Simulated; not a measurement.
## Dielectric function and optical constants of SiC (Moissanite 3C)

Aim: the dielectric function of SiC (Moissanite 3C), and the optical constants that follow from it.

Calculated with an electronic-structure code; DFT, PBE, plane-wave PAW, default files, scalar-relativistic, independent-particle optical response without local fields.

**Measured values to reproduce.**

“Infrared properties of SiC particles” (1999, arxiv:astro-ph/9903031) quotes from earlier work for SiC, 3C (beta, cubic zinc blende) (literature average; scatter up to 0.2): ε∞ (high-frequency dielectric constant) 6.49 [average of published experimental values; polytype label garbled in the row, 3C inferred …].

### Step 1. The structure

The structure is cubic, space group F-43m (No. 216). Conventional cell: a = 4.358 Å, b = 4.358 Å, c = 4.358 Å, α = 90.00°, β = 90.00°, γ = 90.00°. Nearest to Si lie 4 C at 1.89 Å. Nearest to C lie 4 Si at 1.89 Å. Farther neighbours are not listed.

Structure file:

```cif
data_structure
_symmetry_space_group_name_H-M 'P 1'
_symmetry_Int_Tables_number 1
_cell_length_a 3.0816
_cell_length_b 3.0816
_cell_length_c 3.0816
_cell_angle_alpha 60.000
_cell_angle_beta 60.000
_cell_angle_gamma 60.000
_cell_volume 20.69
loop_
_atom_site_label
_atom_site_type_symbol
_atom_site_fract_x
_atom_site_fract_y
_atom_site_fract_z
_atom_site_occupancy
Si1 Si 0.00000 0.00000 0.00000 1
C2 C 0.75000 0.75000 0.75000 1
```

### Step 2. Ground state and bands

The self-consistent density comes first; it also tells whether there is a gap, which decides the occupations and the need for a Drude term.

This step: DFT, PBE, plane-wave PAW, default files, scalar-relativistic, ground state.

input.yaml reads:

```yaml
crystal:
  lattice:
    - [0.0, 2.179, 2.179]
    - [2.179, 0.0, 2.179]
    - [2.179, 2.179, 0.0]
  atoms:
    - { symbol: Si, position: [0.0, 0.0, 0.0] }
    - { symbol: C, position: [0.75, 0.75, 0.75] }
kpoints:
  mp_grid: { grid: [9, 9, 9] }
  band_path:
    path:
      - [[0.0, 0.0, 0.0], [0.5, 0.0, 0.5], [0.5, 0.25, 0.75], [0.375, 0.375, 0.75], [0.0, 0.0, 0.0], [0.5, 0.5, 0.5], [0.625, 0.25, 0.625], [0.5, 0.25, 0.75], [0.5, 0.5, 0.5], [0.375, 0.375, 0.75]]
      - [[0.625, 0.25, 0.625], [0.5, 0.0, 0.5]]
    npoints: 6
scf:
  occupations: { method: fermi_dirac, width: 0.05 }
  n_extra_bands: 6
hamiltonian:
  xc: pbe
  pseudopotentials: { kind: paw }
output:
  forces: true
  stress: true
  populations: true
  write_bands: true
  write_density: true
  write_potential: true
  elf: true
  volumetric_format: npy
```

Launch:

```
> dft run input.yaml --threads 4 --pin off --max-ram 8192MiB --backend cpu --events-out ev --progress --plain --runs-dir out
```

Numbers of over 12 decimals in the logs are rounded to 6 here.

Log:

```text
scf.n_extra_bands = 6 over 4 filled bands (N_el = 8.0): the run solves 10 bands
Engine: dft, x86_64-unknown-linux-gnu
Pseudopotentials: kind: paw
Pseudopotential: Si, paw, valence charge 4, recommended cutoff 420 eV (normal), Si.paw
Pseudopotential: C, paw, valence charge 4, recommended cutoff 420 eV (normal), C.paw
Functional definition: PBE
  parameter kappa = 0.804
  parameter beta = 0.066725
  exchange = pbe_x(kappa = kappa, mu = beta*pi^2/3)
  correlation = pbe_c(beta = beta)
Crystal: 2 atoms, lattice volume = 20.692 Å³
Basis set: ecut = 420 eV, 411 PW (Γ), exchange–correlation on 48×48×48 points (8 copies of the dense FFT grid, shifted against one another)
Bands: 10, of which v1, the nominal top of the filled ones, is band 4 counted from 1 (3 counted from 0)
Symmetry: 24 space group operations
Space group: F-43m (ITA 216), of the structure as read, at distance tolerance 2.7e-5 Å
k-points: 35 of 729 (time reversal used)
Non-local potential: Si, projectors of the file, l = 0: 2, l = 1: 2, l = 2: 2
Non-local potential: C, projectors of the file, l = 0: 2, l = 1: 2, l = 2: 1
PAW form: soft (Blöchl's): semilocal exchange-correlation on the pseudo side does not see the compensation charge
PAW one-centre angular grid: Si, 110 points (default); XC on 64 Gauss nodes
PAW one-centre angular grid: C, 110 points (default); XC on 64 Gauss nodes
Initial density: superposition of atomic densities (neutral atoms: chi_scale 0, normalization atom), corrected by the library's trained network
Initial wavefunctions: pseudopotential atomic-orbital guess
Functional: x = pbe(κ = 0.804, μ = 0.219515), c = pbe(β = 0.066725)
SCF iter   1: F=—  HF=-887.156707 eV  |F-HF|=—  |Δ(HF+E_count)|=         —  Δρ=2.27e-3  dr2=1.10e-3  ethr=1.77e-3  ⟨swp⟩=5.7  Hψ=2566  notcnv=0
preconditioner: auto → none  [insulator: Δε(μ)=1.481 eV  Ē_g=16.250 eV  σ=0.050 eV  W_gap=1.00  n_scr=0 (ndim 8)  ℏωp=23.1 eV  f_vac=0.000  D(μ)=0.00/eV (n_scr^D=0)  ε∞_Penn≈3.0]
SCF iter   2: F=—  HF=-887.156648 eV  |F-HF|=—  |Δ(HF+E_count)|=   5.85e-5  Δρ=8.67e-4  dr2=1.01e-4  ethr=1.37e-5  ⟨swp⟩=1.8  Hψ=728  notcnv=0  defer=23
SCF iter   3: F=—  HF=-887.156653 eV  |F-HF|=—  |Δ(HF+E_count)|=   4.31e-6  Δρ=3.65e-4  dr2=6.79e-6  ethr=1.26e-6  ⟨swp⟩=2.3  Hψ=418  notcnv=0  defer=23
SCF iter   4: F=—  HF=-887.156682 eV  |F-HF|=—  |Δ(HF+E_count)|=   2.96e-5  Δρ=4.61e-5  dr2=4.46e-7  ethr=8.49e-8  ⟨swp⟩=2.1  Hψ=434  notcnv=0  defer=23
iter 5 did not close the SCF: its close was put off for the readings that it lacked (scf_convergence_deferred on its scf_iter line)
SCF iter   5: F=-887.156682 eV  HF=-887.156682 eV  |F-HF|=1.49e-9  |Δ(HF+E_count)|=   5.33e-8  Δρ=3.12e-6  dr2=9.89e-10  ethr=5.57e-9  ⟨swp⟩=2.4  Hψ=430  notcnv=0  defer=23
SCF iter   6: F=-887.156682 eV  HF=-887.156682 eV  |F-HF|=4.40e-11  |Δ(HF+E_count)|=   1.91e-9  Δρ=4.37e-7  dr2=1.97e-11  ethr=1.24e-11  ⟨swp⟩=7.4  Hψ=1852  notcnv=0
SCF 1 converged in 6 iterations: F = -887.156682 eV  dr2 = 1.97e-11
  greatest PAW one-centre occupation: 0.645 electrons in one spin orbital (limit 2), on the C atom at site 1 (counted from 0), in its partial waves of l = 0
NSCF: frozen V_eff on 62 k-points
SCF converged after 6 iterations
Free energy (F): -887.156682 eV
Harris-Foulkes:  -887.156682 eV  (|F-HF|=4.40e-11)
Internal energy: -887.156682 eV  (E = F + TS)
E sigma→0 (E₀):  -887.156682 eV
Fermi energy:    10.227362 eV
--- Per-component energies (eV) ---
  E_band       = 28.696561
  E_kinetic    = 135.726173
  E_local      = -104.411306  (includes V_loc(G=0)·N_el)
  E_nonlocal   = 51.848414
  E_hartree    = 32.059078
  E_xc         = -105.503503
  E_vxc        = -109.370230  (∫ρ·V_xc dr)
  E_paw        = -612.091769  (= ΣΔE_a)
  E_vpaw       = -9.214635  (= ΣTr[D̂ρ^β])
  E_aug_tail   = 0.000011  (compensation charges beyond the density's cutoff)
  E_ewald      = -284.783780
  E_smearing   = -0.000000  (= −TS)
  E_closure    = 0.000000  (closes the sum)
  Σ components = -887.156682   (vs F -887.156682, Δ=0.00e0)
--- Forces (eV/Å), atoms counted from 1 ---
  atom   1  Si    -0.00000000     0.00000000    -0.00000000
  atom   2  C      0.00000000    -0.00000000     0.00000000
  max |Σ_I F_I| component: 7.40e-17 eV/Å
--- Stress (GPa, compression-positive) ---
        3.269572      -0.000000      -0.000000
       -0.000000       3.269572       0.000000
       -0.000000       0.000000       3.269572
  P = ⅓ Tr σ = 3.2696 GPa (32.696 kbar)
--- Band table (eV; the first three rows and the last of 35) ---
  k-point 0: bands = ["-5.9241", "9.4799", "9.4799", "9.4799", "15.6935", "16.7893", "16.7893", "16.7893", "23.9715", "23.9715"]
  k-point 1: bands = ["-5.6831", "8.2671", "9.3177", "9.3177", "15.9597", "17.0796", "17.0796", "17.1601", "22.9035", "22.9035"]
  k-point 2: bands = ["-4.9737", "5.8358", "8.9651", "8.9651", "15.5814", "17.4095", "17.4095", "18.5219", "22.4174", "22.4174"]
  k-point 34: bands = ["-0.9101", "2.4945", "4.3892", "5.3650", "14.5453", "18.2661", "18.5124", "20.6976", "23.3614", "26.5334"]
--- Löwdin populations: 2 sites ---
  site symbol       q [e]
     0     Si      2.9458
     1      C      4.9774
  spilling = 0.009597 (of n_electrons = 8.000000)
```

The job ended after 0.45 s (4 threads of Intel Xeon Platinum 8488C (Sapphire Rapids), shared host; peak memory 0.33 GiB).

Reading the cycles: dr2 is the Hartree energy of the density residual (eV), the measure of convergence; HF is the Harris–Foulkes estimate of the energy, which meets the free energy F at convergence.

Read-outs, printed or worked out from the files:

```
free energy                  : -887.1567 eV
Fermi energy                 : 10.23 eV
gap by band count            : 1.505 eV
electrons                    : 8
symmetry operations          : 24
pressure                     : 3.270 GPa
volume                       : 20.69 Å³
gap on the path              : 1.359 eV
least direct gap on the path : 4.545 eV
```

There is a gap, 1.36 eV on the path, so no carriers' term is needed. The cell is left with a pressure of 3.3 GPa, as it stands unrelaxed at this level.

The electronic bands at the labelled points (eV, zero at the Fermi level; v1 is the highest filled band, c1 the lowest empty one):

```tsv
point	v4	v3	v2	v1	c1	c2	c3	c4
Γ	-16.15	-0.75	-0.75	-0.75	5.47	6.56	6.56	6.56
halfway	-14.55	-4.09	-2.68	-2.68	3.31	5.59	9.83	9.83
X	-11.13	-8.54	-3.93	-3.93	0.61	3.58	13.27	13.27
halfway	-11.02	-8.24	-4.81	-4.79	2.31	5.26	11.20	12.56
W	-10.90	-7.77	-5.73	-5.43	4.46	8.69	8.71	9.02
halfway	-11.04	-7.91	-6.11	-4.32	3.47	7.33	9.70	10.90
K	-11.13	-8.02	-6.29	-3.34	2.36	7.02	11.09	11.70
halfway	-14.38	-5.22	-3.67	-1.28	6.02	7.08	7.50	8.30
Γ	-16.15	-0.75	-0.75	-0.75	5.47	6.56	6.56	6.56
halfway	-14.96	-5.04	-1.35	-1.35	5.24	7.16	7.16	8.60
L	-12.59	-9.28	-1.80	-1.80	4.68	6.48	6.48	9.30
halfway	-12.09	-8.74	-4.13	-2.47	4.03	7.33	8.21	10.36
U	-11.13	-8.02	-6.29	-3.34	2.36	7.02	11.09	11.70
halfway	-11.04	-7.91	-6.11	-4.32	3.47	7.33	9.70	10.90
W	-10.90	-7.77	-5.73	-5.43	4.46	8.69	8.71	9.02
halfway	-11.94	-8.57	-4.46	-3.01	4.50	6.53	9.39	10.25
L	-12.59	-9.28	-1.80	-1.80	4.68	6.48	6.48	9.30
halfway	-12.09	-8.74	-4.13	-2.47	4.03	7.33	8.21	10.36
K	-11.13	-8.02	-6.29	-3.34	2.36	7.02	11.09	11.70
jump to U	-11.13	-8.02	-6.29	-3.34	2.36	7.02	11.09	11.70
halfway	-11.08	-8.39	-4.97	-3.78	1.35	4.56	12.59	12.81
X	-11.13	-8.54	-3.93	-3.93	0.61	3.58	13.27	13.27
```

The electronic bands as a text plot (rows in eV, shown from -8.7 to 6.6 only):

```
    6.3 |++++       +        ++++++     ++++         ++++++   +
    5.7 |++  +                  ++++++
    5.0 |  ++              ++         +++ ++          ++ ++
    4.4 |     ++   + ++                  +        ++++  +      +
    3.7 |       +++    +  +                 +    +         +    +
    3.1 |    +      +                        ++ +           +
    2.5 |               ++                     +             +
    1.8 |     ++                                              +
    1.2 |       +  +                                           +
    0.5 |        ++                                             +
   -0.1 |
   -0.7 |*                     *****
   -1.4 | *                  ** ** *****
   -2.0 |  **              **  *        ****          *****
   -2.7 |  ***            *                 **             **
   -3.3 |     **        **     *    **     *  **     **   *  **
   -3.9 |    *  ***          **             *   *   *      *   **
   -4.6 |          *   *                         * * *
   -5.2 |           ***    ****       *      *    * *       *  *
   -5.9 |     **     ***  *                   *  ***          *
   -6.5 |               ** **                  **            *
   -7.1 |                              *
   -7.8 |       *   *******                   ******         *
   -8.4 |        ***                    *   **      **     ** ***
         Γ       X    W  K        Γ      L     U  W     L   K|U X
```

Electrostatic potential energy in the ac plane of a cell with a along [110], b along [-110] and c along [001] of the cube at fractional y = 0.000, with atoms of Si and C within 0.2 Å of it. With pseudopotentials it is smooth inside the atoms' cores, unlike the true potential.

Ten even steps from '_' (-58 eV) to '@' (13 eV), each cell a mean:
```
__--##@@@@@@##--__..++%%@@@@%%++..
==**%%@@@@@@%%**==++##@@@@@@@@##++
%%%%@@@@@@@@@@%%%%%%@@@@@@@@@@@@%%
@@@@@@@@@@@@@@@@@@@@@@@@@@@@@@@@@@
@@@@@@@@@@@@@@@@@@@@@@@@@@@@@@@@@@
@@@@@@@@@@@@@@@@@@@@@@@@@@@@@@@@@@
@@@@@@@@%%@@@@@@@@@@@@@@%%%%@@@@@@
@@@@@@**--**@@@@@@@@@@##====##@@@@
@@@@##::__::%%@@@@@@@@++____++@@@@
##%%##--__--%%%%####%%**....**%%##
::==####**####==::--**%%####%%**--
__::##@@@@@@**::__..==%%@@@@%%==__
```

ELF in the ac plane of a cell with a along [110], b along [-110] and c along [001] of the cube at fractional y = 0.000, with atoms of Si and C within 0.2 Å of it. It is the smooth field of the valence electrons, not physical close to the nuclei.

Ten even steps from '_' (0.02) to '@' (0.90), each cell a mean:
```
::..--==--==--..::..::==--====::..
----::..__..::------::::....::::--
----..______..------::..____..::--
....__________........________....
______......____________....______
____..==++==..________--++++--____
__..==##%%##==..____--**%%%%**::__
..--**##**##**--..::++##****##++::
--**%%==..++%%**--==####::::####==
==%%@@**--##@@%%==**@@%%====%%@@**
::##@@@@##@@@@##::++@@@@%%%%@@@@==
--==%%%%##%%%%==--::**%%####%%**::
```

### Step 3. Spectrum

The spectrum is a sum over vertical transitions between filled and empty bands at the fixed density, so many empty bands are needed.

This step: DFT, PBE, plane-wave PAW, default files, scalar-relativistic, independent-particle optical response without local fields.

input.yaml, the sections that differ from step 2:

```yaml
kpoints:
  mp_grid: { grid: [9, 9, 9] }
scf:
  occupations: { method: fixed }
output:
  optics:
    e_range: [0, 20]
    de: 0.05
    sigma: 0.1
    nscf_kmesh: { grid: [10, 10, 10] }
    bands: { spectra_wanted_up_to: 20 }
# crystal, hamiltonian: as in step 2
```

Log:

```text
[...]
Crystal: 2 atoms, lattice volume = 20.692 Å³
Basis set: ecut = 420 eV, 411 PW (Γ)
Bands: 8, of which v1, the nominal top of the filled ones, is band 4 counted from 1 (3 counted from 0)
Symmetry: 24 space group operations
[...]
k-points: 35 of 729 (time reversal used)
[...]
SCF iter   1: F=—  HF=-887.156703 eV  |F-HF|=—  |Δ(HF+E_count)|=         —  Δρ=2.23e-3  dr2=1.05e-3  ethr=1.77e-3  ⟨swp⟩=4.9  Hψ=1975  notcnv=0  defer=52
[...]
SCF iter   7: F=-887.156686 eV  HF=-887.156686 eV  |F-HF|=1.14e-13  |Δ(HF+E_count)|=  4.77e-11  Δρ=4.21e-8  dr2=2.98e-13  ethr=1.00e-12  ⟨swp⟩=3.2  Hψ=1042  notcnv=0
SCF 1 converged in 7 iterations: F = -887.156686 eV  dr2 = 2.98e-13
[...]
NSCF: frozen V_eff on 47 k-points
[...]
output.optics: what the bands over the 16 summed would add to eps1, eps2 and the energy-loss function is held between a lower and an upper bound (7 Lanczos steps). eps1, eps2 and their loss function (loss_summed_bands) are given on every row as the summed bands alone make them. Along an axis, on a row where the two bounds hold the loss function to about 1 % of the greater of itself and 0.5 % of |1/eps|, its cell (loss_completed) is given, with the completed eps1 and eps2 that it is formed of (a cell that is left empty reads nan in the table and null in the record). The two bounds hold it so along every axis on all 401 rows up to 20.000 eV. [rest of the remark cut]
SCF converged after 7 iterations
Free energy (F): -887.156686 eV
[...]
Internal energy: -887.156686 eV  (E = F + TS)
E sigma→0 (E₀):  -887.156686 eV
Fermi energy:    9.479876 eV
[...]
--- Band table (eV; the first three rows and the last of 35) ---
[...]
```

It took 1.9 s on 4 threads; peak memory 0.49 GiB; 6.4 s of CPU time.

This step gave:

```
electronic dielectric constant ε∞, mean over x, y and z (by symmetry where fewer were run) : 7.195
absorption onset, first axis (α over 10⁴ cm⁻¹, or the direct gap if that lies higher)      : 4.545 eV
main peak of Im epsilon, first axis                                                        : 6.871 eV
least direct gap on the mesh                                                               : 4.545 eV
bands summed                                                                               : 16
spectra valid up to                                                                        : 28.60 eV
program's estimate of the k-sum error in Im epsilon                                        : 0.13 %
electrons in the f-sum                                                                     : 6.794
```

The Im ε, any direction has structure finer than the step of the table below, so its rows give means over 0.5 eV, whole bins alone (the curve runs from 0 to 20 eV). Peaks (eV: height): 6.85: 27.4, 8.15: 16.9.

The Im ε, any direction by photon energy; means over each step:

photon energy (eV), Im ε, any direction and a bar:
```
      4.0        0.0 
      4.5        0.6 #
      5.0        3.2 ####
      5.5        6.2 ########
      6.0       10.6 ##############
      6.5       19.2 #########################
      7.0       23.1 ##############################
      7.5        9.6 ############
      8.0       12.7 ################
      8.5       14.3 ###################
      9.0        9.9 #############
      9.5        7.7 ##########
     10.0        5.9 ########
     10.5        4.5 ######
     11.0        3.6 #####
     11.5        2.8 ####
     12.0        2.8 ####
     12.5        2.3 ###
     13.0        1.9 ##
     13.5        1.6 ##
     14.0        1.4 ##
     14.5        1.3 ##
     15.0        1.2 ##
     15.5        1.0 #
     16.0        0.8 #
     16.5        0.6 #
     17.0        0.5 #
     17.5        0.5 #
     18.0        0.4 #
     18.5        0.4 #
     19.0        0.3 
     19.5        0.3
```

Table of Re ε, any direction by photon energy:

```tsv
photon energy (eV)	Re ε, any direction
0.0	7.19
0.5	7.22
1.0	7.31
1.5	7.47
2.0	7.71
2.5	8.05
3.0	8.54
3.5	9.24
4.0	10.3
4.5	12.8
5.0	14.4
5.5	15.9
6.0	16.3
6.5	18.0
7.0	-2.81
7.5	-1.21
8.0	5.78
8.5	-3.83
9.0	-5.17
9.5	-5.21
10.0	-5.08
10.5	-4.54
11.0	-3.89
11.5	-3.39
12.0	-2.88
12.5	-2.78
13.0	-2.51
13.5	-2.19
14.0	-1.90
14.5	-1.73
15.0	-1.59
15.5	-1.50
16.0	-1.40
16.5	-1.17
17.0	-0.978
17.5	-0.824
18.0	-0.704
18.5	-0.603
19.0	-0.534
19.5	-0.413
20.0	-0.305
```

The refractive index n and extinction k by photon energy:

```tsv
photon energy (eV)	n	k
0	2.68	0
1	2.70	0
2	2.78	0
3	2.92	0
4	3.22	0
5	3.82	0.411
6	4.23	1.26
7	3.34	3.74
8	3.08	1.93
9	1.71	2.85
10	1.15	2.53
11	0.834	2.14
12	0.773	1.87
13	0.577	1.69
14	0.493	1.46
15	0.438	1.34
16	0.315	1.22
17	0.256	1.02
18	0.251	0.876
19	0.217	0.762
20	0.206	0.589
```

Reflectivity at normal incidence, any direction against photon energy; read off at these points:

```tsv
photon energy (eV)	reflectivity at normal incidence, any direction (%)
0.00	20.9
0.50	20.9
1.00	21.2
1.50	21.6
2.00	22.1
2.50	22.9
3.00	24.0
3.50	25.5
4.00	27.6
4.50	31.7
5.00	34.7
5.50	37.9
6.00	41.5
6.50	48.5
7.00	59.3
7.15	61.3
7.50	43.3
8.00	39.5
8.50	54.5
9.00	55.7
9.50	56.6
10.00	58.2
10.50	59.0
11.00	58.1
11.50	58.5
12.00	53.3
12.50	56.8
13.00	56.7
13.35	58.0
13.50	57.5
14.00	54.9
14.50	54.1
15.00	54.5
15.50	56.5
16.00	61.0
16.50	62.0
17.00	61.0
17.50	58.7
18.00	57.0
18.50	54.5
19.00	57.9
19.30	59.1
19.50	58.3
20.00	54.3
```

Values under 1 per cm are given as 1. Table of absorption coefficient, any direction by photon energy:

```tsv
photon energy (eV)	absorption coefficient, any direction (1/cm)
0.000	1
0.500	1
1.000	1
1.500	1
2.000	1
2.500	1
3.000	1
3.500	1
4.000	1
4.500	13365
5.000	2.1e5
5.500	4.2e5
6.000	7.7e5
6.500	1.3e6
7.000	2.7e6
7.500	1.7e6
8.000	1.6e6
8.500	2.7e6
9.000	2.6e6
9.500	2.6e6
10.000	2.6e6
10.500	2.5e6
11.000	2.4e6
11.500	2.3e6
12.000	2.3e6
12.500	2.3e6
13.000	2.2e6
13.500	2.1e6
14.000	2.1e6
14.500	2.1e6
15.000	2.0e6
15.500	2.0e6
16.000	2.0e6
16.500	1.9e6
17.000	1.8e6
17.500	1.7e6
18.000	1.6e6
18.500	1.5e6
19.000	1.5e6
19.500	1.3e6
20.000	1.2e6
```

(Continued in part 2 of 2.)

[Logs are printed without paths, hosts, clocks, repeated set-up lines and the standing remarks that a program may print on its own settings, such as how far it seeks lower states.]

[Hosts, paths, dates, database ids (printed as entryN), source tags and the programs' standing remarks are cut or masked in the printed files.]
